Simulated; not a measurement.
## Sr2GaSbO6 (I4/m): spin-orbit coupling beyond the local functionals

How far does spin-orbit coupling move the gap of Sr2GaSbO6 (I4/m)?

Program: an electronic-structure code. Level of theory: density functionals with and without spin-orbit coupling, plane waves, PAW. Results are calculated unless marked as measured.

## (1) The starting structure

The structure is tetragonal, space group I4/m (No. 87). The conventional cell has a = 5.595 Å, b = 5.595 Å, c = 8.106 Å, α = 90.00°, β = 90.00°, γ = 90.00°. Nearest to Sr lie 12 O at 2.61 to 3.07 Å. Nearest to Ga lie 6 O at 2.00 to 2.04 Å. Nearest to Sb lie 6 O at 2.01 Å. Nearest to O lie 1 Ga at 2.00 Å and 1 Sb at 2.01 Å and 4 Sr at 2.61 to 3.07 Å. Nearest to O lie 1 Sb at 2.01 Å and 1 Ga at 2.04 Å and 4 Sr at 2.80 Å. Farther neighbours and most contacts between anions are not listed.

Coordinates:

```cif
data_structure
_symmetry_space_group_name_H-M 'P 1'
_symmetry_Int_Tables_number 1
_cell_length_a 5.6636
_cell_length_b 5.6636
_cell_length_c 5.6636
_cell_angle_alpha 120.805
_cell_angle_beta 120.805
_cell_angle_gamma 88.612
_cell_volume 126.86
loop_
_atom_site_label
_atom_site_type_symbol
_atom_site_fract_x
_atom_site_fract_y
_atom_site_fract_z
_atom_site_occupancy
Sr1 Sr 0.75000 0.25000 0.50000 1
Sr2 Sr 0.25000 0.75000 0.50000 1
Ga3 Ga 0.00000 0.00000 0.00000 1
Sb4 Sb 0.50000 0.50000 0.00000 1
O5 O 0.79195 0.70861 0.50056 1
O6 O 0.29139 0.79195 0.08334 1
O7 O 0.70861 0.20805 0.91666 1
O8 O 0.20805 0.29139 0.49944 1
O9 O 0.74791 0.74791 0.00000 1
O10 O 0.25209 0.25209 0.00000 1
```

The cell and positions are those that the Materials Project relaxed with its own functionals (PBE, PBE+U or r2SCAN), kept fixed. Spin-orbit coupling is left out unless a step names it.

## (2) HSE06, 4×4×4 mesh

This step: DFT, HSE06, plane waves, PAW; PAW set soft_1.

File input.yaml:

```yaml
crystal:
  lattice:
    - [-2.797294, 2.797294, 4.052986]
    - [2.797294, -2.797294, 4.052986]
    - [2.797294, 2.797294, -4.052986]
  atoms:
    - { symbol: Sr, position: [0.75, 0.25, 0.5] }
    - { symbol: Sr, position: [0.25, 0.75, 0.5] }
    - { symbol: Ga, position: [0.0, 0.0, 0.0] }
    - { symbol: Sb, position: [0.5, 0.5, 0.0] }
    - { symbol: O, position: [0.791948, 0.708613, 0.500561] }
    - { symbol: O, position: [0.291387, 0.791948, 0.083335] }
    - { symbol: O, position: [0.708613, 0.208052, 0.916665] }
    - { symbol: O, position: [0.208052, 0.291387, 0.499439] }
    - { symbol: O, position: [0.747908, 0.747908, 0.0] }
    - { symbol: O, position: [0.252092, 0.252092, 0.0] }
kpoints:
  mp_grid: { grid: [4, 4, 4] }
  band_path:
    path:
      - [0.0, 0.0, 0.0]
      - [0.0, 0.0, 0.5]
      - [0.25, 0.25, 0.25]
      - [0.0, 0.5, 0.0]
      - [0.5, 0.5, -0.5]
      - [0.36908746, 0.63091254, -0.36908746]
      - [-0.36908746, 0.36908746, 0.36908746]
      - [-0.23817492, 0.23817492, 0.5]
      - [0.0, 0.0, 0.1666666667]
    npoints: 1
hamiltonian:
  xc: hse06
  pseudopotentials: { kind: paw, paw: { folder: soft_1 } }
scf:
  occupations: { method: fixed }
  n_extra_bands: 7
output:
  eigenvalues: true
```

Launch:

```
$ dft run input.yaml --threads 24 --pin off --max-ram 82944MiB --backend cuda --events-out ev --progress --plain --runs-dir out --devices 1 --max-vram 78GiB
```

Numbers of over 12 decimals in the logs are rounded to 6 here.

The program printed:

```text
scf.n_extra_bands = 7 over 42 filled bands (N_el = 84.0): the run solves 49 bands
GPUs: using 1 of 1 available (devices: 1).
Engine: dft, aarch64-unknown-linux-gnu
Pseudopotentials: kind: paw
Pseudopotential: Sr, paw, valence charge 10, recommended cutoff 420 eV (normal), soft_1/Sr.paw
Pseudopotential: Ga, paw, valence charge 13, recommended cutoff 420 eV (normal), soft_1/Ga.paw
Pseudopotential: Sb, paw, valence charge 15, recommended cutoff 420 eV (normal), soft_1/Sb.paw
Pseudopotential: O, paw, valence charge 6, recommended cutoff 420 eV (normal), soft_1/O.paw
Functional definition: HSE06
  parameter a = 0.25
  parameter omega = 0.11/bohr
  exchange = pbe_x - a*pbe_x_sr(omega) + a*exact_x_sr(omega)
  correlation = pbe_c
davidson cushion auto → on  (no smearing: the cushion is to keep the highest requested band from converging to the state above it; pin scf.eigensolver.cushion to override)
[...]
Crystal: 10 atoms, lattice volume = 126.856 Å³
Basis set: ecut = 420 eV, 2469 PW (Γ)
Bands: 49, of which v1, the nominal top of the filled ones, is band 42 counted from 1 (41 counted from 0)
Symmetry: 8 space group operations
Space group: I4/m (ITA 87), of the structure as read, at distance tolerance 5.0e-5 Å
k-points: 14 of 64
Non-local potential: Sr, projectors of the file, l = 0: 3, l = 1: 2, l = 2: 2
Non-local potential: Ga, projectors of the file, l = 0: 2, l = 1: 2, l = 2: 3, l = 3: 1
Non-local potential: Sb, projectors of the file, l = 0: 2, l = 1: 2, l = 2: 2, l = 3: 1
Non-local potential: O, projectors of the file, l = 0: 2, l = 1: 2, l = 2: 1
PAW form: soft (Blöchl's): semilocal exchange-correlation on the pseudo side does not see the compensation charge
PAW frozen core: Sr, regenerated for the run's functional, and the local potential with it (the file was generated under x = pbe(κ = 0.804, μ = 0.219515), c = pbe(β = 0.066725))
PAW frozen core: Ga, regenerated for the run's functional, and the local potential with it (the file was generated under x = pbe(κ = 0.804, μ = 0.219515), c = pbe(β = 0.066725))
PAW frozen core: Sb, regenerated for the run's functional, and the local potential with it (the file was generated under x = pbe(κ = 0.804, μ = 0.219515), c = pbe(β = 0.066725))
PAW frozen core: O, regenerated for the run's functional, and the local potential with it (the file was generated under x = pbe(κ = 0.804, μ = 0.219515), c = pbe(β = 0.066725))
PAW one-centre angular grid: Sr, 110 points (default); XC on 64 Gauss nodes
PAW one-centre angular grid: Ga, 590 points (default); XC on 64 Gauss nodes
PAW one-centre angular grid: Sb, 590 points (default); XC on 64 Gauss nodes
[...]
Exchange kernel: α = 0.2500, screened, ω = 0.2079 Å⁻¹, Wigner–Seitz truncation, v(0) = 1046.2288 eV·Å³, q-mesh 4×4×4, nearest image of the exchange supercell L = 22.38 Å, pair-density grid 24×24×24, without the augmentation charges, whose exchange is taken in its separable form by FFT convolution over the k-point mesh (sized by the pseudopotential files, 32×32×32 at the most), smooth part of the exact exchange by density-matrix convolution in up to 4.25 GiB of GPU memory as planned if the GPU has room (build and FFT work areas not counted)
Frozen-core exchange: fock
SCF iter   1: F=—  HF=-20776.590238 eV  |F-HF|=—  |Δ(HF+E_count)|=         —  Δρ=6.24e-5  dr2=4.99e-6  ethr=9.43e-7  ⟨swp⟩=3.5  Hψ=1632  notcnv=0
[...]
SCF iter   2: F=—  HF=-20776.590240 eV  |F-HF|=—  |Δ(HF+E_count)|=   1.67e-6  Δρ=3.07e-5  dr2=7.63e-7  ethr=4.23e-9  ⟨swp⟩=4.9  Hψ=2555  notcnv=0
SCF iter   3: F=-20776.590243 eV  HF=-20776.590243 eV  |F-HF|=7.44e-8  |Δ(HF+E_count)|=   2.66e-6  Δρ=1.05e-5  dr2=8.81e-8  ethr=5.20e-10  ⟨swp⟩=5.7  Hψ=2442  notcnv=0  defer=3
SCF 3 converged in 3 iterations: F = -20776.590243 eV  dr2 = 8.81e-8
hybrid outer 2: dexx = +2.413e-6 eV, tail = 2.95e-7 eV, Δε = 2.55e-3 eV (about 1.39e-4 eV left of the loop's levels)
the search or the solves at the SCF's close seem to have found levels that the self-consistency loop had missed (the run counts 1). By its estimate they hold under 1e-12 electrons; where the run keeps them, the occupations were computed again with them
[...]
NSCF: frozen V_eff on 9 k-points
hybrid SCF converged: 2 outer / 10 inner (+7 warm-up), last move |dexx| = 2.41e-6 eV, tail = 2.95e-7 eV
Stability not checked: this state was not tested for a lower state beside it, because the functional holds exact exchange (a hybrid, or Hartree-Fock), whose exchange loop this test does not read (fock_operator; see scf.lower_state_search)
Free energy (F): -20776.590242 eV
Frozen-core exchange: fock
Harris-Foulkes:  -20776.590242 eV  (|F-HF|=7.44e-8)
Internal energy: -20776.590242 eV  (E = F + TS)
E sigma→0 (E₀):  -20776.590242 eV
Fermi energy:    8.105108 eV
--- Per-component energies (eV) ---
  E_band       = -392.593122
  E_kinetic    = 1762.987868
  E_local      = -5857.714380  (includes V_loc(G=0)·N_el)
  E_nonlocal   = 1079.733940
  E_hartree    = 2475.428923
  E_xc         = -755.477572
  E_vxc        = -803.624105  (∫ρ·V_xc dr)
  E_exx        = -253.846214  (= α·E_x^exact, valence–valence)
  E_paw        = -12856.328446  (= ΣΔE_a)
  E_vpaw       = -1017.145085  (= ΣTr[D̂ρ^β])
  E_aug_tail   = 0.004424  (compensation charges beyond the density's cutoff)
  E_ewald      = -6370.612356
  E_core_change = -0.766428  (= ΣΔE_core)
  E_smearing   = -0.000000  (= −TS)
  E_closure    = -0.000000  (closes the sum)
  Σ components = -20776.590242   (vs F -20776.590242, Δ=0.00e0)
--- Band table (eV; the first three rows and the last of 14) ---
  k-point 0: bands = [... 38 lower, 7.5567, 7.5567, 8.1036, 8.1036, 10.9309, 15.4102, 15.6660, 15.8061, ... 3 higher]
  k-point 1: bands = [... 38 lower, 7.4137, 7.4684, 7.5406, 8.1051, 12.5054, 16.2636, 16.5376, 16.5595, ... 3 higher]
  k-point 2: bands = [... 38 lower, 7.0215, 7.0364, 7.4295, 8.0926, 14.4372, 17.2376, 17.4709, 17.6184, ... 3 higher]
  k-point 13: bands = [... 38 lower, 7.2977, 7.2977, 7.3252, 8.1051, 14.6252, 16.8768, 17.0040, 17.5597, ... 3 higher]
```

It took 7.7 s on 1 × NVIDIA GB200 (shared by 2 runs) with 24 threads of Arm Neoverse V2, shared host; peak memory 1.5 GiB; 66 s of CPU time.

Reading the cycles: dr2 is the Hartree energy of the density residual (eV), the measure of convergence; HF is the Harris–Foulkes estimate of the energy, which meets the free energy F at convergence.

This step gave:

```yaml
gap: 2.824 eV
valence_top_at: k = (0.000, 0.000, 0.167)
conduction_bottom_at: Γ
least_direct_gap: 2.827 eV
exact_exchange_fraction: 0.25
```

The gap is indirect, with the least direct gap 0.003 eV higher.

## (3) HSE06+SOC, 4×4×4 mesh

The many-body steps leave out spin-orbit coupling, so its effect is taken from a two-component run, with twice the bands.

This step: DFT, HSE06 with spin-orbit coupling, plane waves, PAW; PAW set soft_1.

input.yaml: that of step 2 with these lines changed.

```diff
@@ -32,6 +32,9 @@
   xc: hse06
-  pseudopotentials: { kind: paw, paw: { folder: soft_1 } }
+  pseudopotentials: { kind: paw_fr, paw: { folder: soft_1 } }
 scf:
   occupations: { method: fixed }
-  n_extra_bands: 7
+  n_extra_bands: 14
+magnetization:
+  noncollinear: true
+  spin_orbit: true
 output:
```

The program printed:

```text
[...]
GPUs: using 1 of 1 available (devices: 1).
[...]
non-collinear run that drives no moment, with spin-orbit: no starting moment large enough to seed its density (crystal.atoms[].spin), no starting occupations that ask for one, no magnetisation constraint and no magnetic field, so the semilocal B_xc is pinned to zero
[...]
Crystal: 10 atoms, lattice volume = 126.856 Å³
Basis set: ecut = 420 eV, 2469 PW (Γ)
Bands: 98, of which v1, the nominal top of the filled ones, is band 84 counted from 1 (83 counted from 0)
Symmetry: 8 space group operations + 8 with time reversal
[...]
k-points: 14 of 64
Projection manifold: j_resolved (fully-relativistic pseudo-atomic orbitals)
[...]
SCF iter   1: F=—  HF=-20773.283056 eV  |F-HF|=—  |Δ(HF+E_count)|=         —  Δρ=7.30e-2  dr2=6.32e0  dr2_m=0.00e0 (ungated)  ethr=1.00e-1  |M|=0.00e0 ∫|m|=0.00e0 μB  |m|>n=0.0e0 m-floor=0.0e0 τ_xc=0.0e0  β_m=0.30  ⟨swp⟩=7.1  Hψ=5409  notcnv=0
[...]
hybrid outer 1: dexx = +4.393e-2 eV, tail = 1.75e-4 eV
[...]
SCF 3 converged in 4 iterations: F = -20772.130195 eV  dr2 = 6.39e-8
[...]
Free energy (F): -20772.130195 eV
Frozen-core exchange: fock
[...]
Internal energy: -20772.130195 eV  (E = F + TS)
E sigma→0 (E₀):  -20772.130195 eV
Fermi energy:    8.105816 eV
[...]
--- Band table (eV; the first three rows and the last of 14) ---
[...]
```

Run time: 23 s. Hardware: 1 × NVIDIA GB200 (shared by 2 runs) with 24 threads; peak memory 3.1 GiB; 4.1 min of CPU time.

This step gave:

| Item | Value |
| --- | --- |
| gap | 2.824 eV |
| valence top at | Γ |
| conduction bottom at | Γ |
| least direct gap | 2.824 eV |
| exact-exchange fraction | 0.25 |

The gap is that of HSE06.

## (4) Together

Times are wall times on 1 × NVIDIA GB200 (shared by 2 runs) with 24 threads of Arm Neoverse V2, shared host, good to a factor of about two.

```tsv
level	gap (eV)	with coupling (eV)	change (eV)	time	with coupling
HSE06	2.82	2.82	+0.0003	7.7 s	23 s
```

## (5) What came out

```
HSE06     : 2.82 eV
HSE06+SOC : 2.82 eV
```

In words: Spin-orbit coupling changes the gap by +0.0003 eV and the least direct gap by −0.003 eV.

[Paths, hosts, dates, memory and timing lines, banners, echoed tables and standing remarks are left out of the program output.]

[Logs are printed without paths, hosts, clocks, repeated set-up lines and the standing remarks that a program may print on its own settings, such as how far it seeks lower states.]

[Runs of the session that timed out or met a known fault of the program may be left out.]

[Cells called generated may have been cut or substituted from an entry of the Crystallography Open Database or the Materials Project.]

[Hosts, paths, dates, database ids (printed as entryN), source tags and the programs' standing remarks are cut or masked in the printed files.]
